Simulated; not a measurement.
Computed results, one entry a study. Some values are withheld and marked by numbers in brackets.

```
! title: The (100) face of fcc Au (8-atom slab): surface electronic structure
! method: DFT, PBEsol, plane-wave PAW, default files, scalar-relativistic
! program: unnamed code
! settings of one run: cutoff 420 eV, 18×18×1 k-mesh, Fermi-Dirac occupations, smearing width 0.05 eV, photon energies (21.2, 60, 1486.7, 5414.7, 5950) eV, gaussian fwhm 0.1 eV, lorentzian fwhm at zero 0.1 eV, lorentzian slope 0.03 eV per eV, sample temperature 300 K, light unpolarised, analyser angle 60 deg from the beam (unpolarised) or the polarisation (linear), emission gaussian fwhm 0.5 eV, DOS method Gaussian, spectral half width 0.2 eV, supercell matrix ([1, 0, 0], [0, 1, 0], [0, 0, 1]), primitive lattice ([2.877925, 0.0, 0.0], [-2.877925, 2.877925, 0.0], [0.0, 0.0, 30.245]) Å, paw
! cost: 2 runs, 52 s in all on 4 threads of Arm Neoverse V2, shared host (the runs of this entry)
! notes: The program’s warnings: gradients without spin orbit and xc potential rough in thin density. Spin–orbit coupling is left out, which matters for the heavy atoms here.
! work function: [1]
! Au 5d centre of the filled part above −10 eV, from the plotted curve, middle: -4.15 eV
! Au 5d centre of the filled part above −10 eV, from the plotted curve, layer 1: -3.48 eV
! Au 5d centre of the filled part above −10 eV, from the plotted curve, layer 3: -4.12 eV
CELL_PARAMETERS angstrom
2.87792 0.00000 0.00000
-2.87792 2.87792 0.00000
0.00000 0.00000 30.24500
ATOMIC_POSITIONS crystal
Au 0.00000 0.00000 0.73609
Au 0.00000 0.50000 0.66929
Au 0.00000 0.00000 0.60147
Au 0.00000 0.50000 0.53364
Au 0.00000 0.00000 0.46636
Au 0.00000 0.50000 0.39853
Au 0.00000 0.00000 0.33071
Au 0.00000 0.50000 0.26391
```

Q: Give the missing entries.

[1] work function (Au): 5.22 eV. The Fermi level of the (100) face of fcc Au (8-atom slab) lies 5.22 eV below the vacuum.

[Logs are printed without paths, hosts, clocks, repeated set-up lines and the standing remarks that a program may print on its own settings, such as how far it seeks lower states.]

[Hosts, paths, dates, database ids (printed as entryN), source tags and the programs' standing remarks are cut or masked in the printed files.]

[Maps of the electrostatic potential energy from the program leave out the sawtooth potential of an applied field or a dipole correction, so their vacuum need not be flat; work functions include it.]
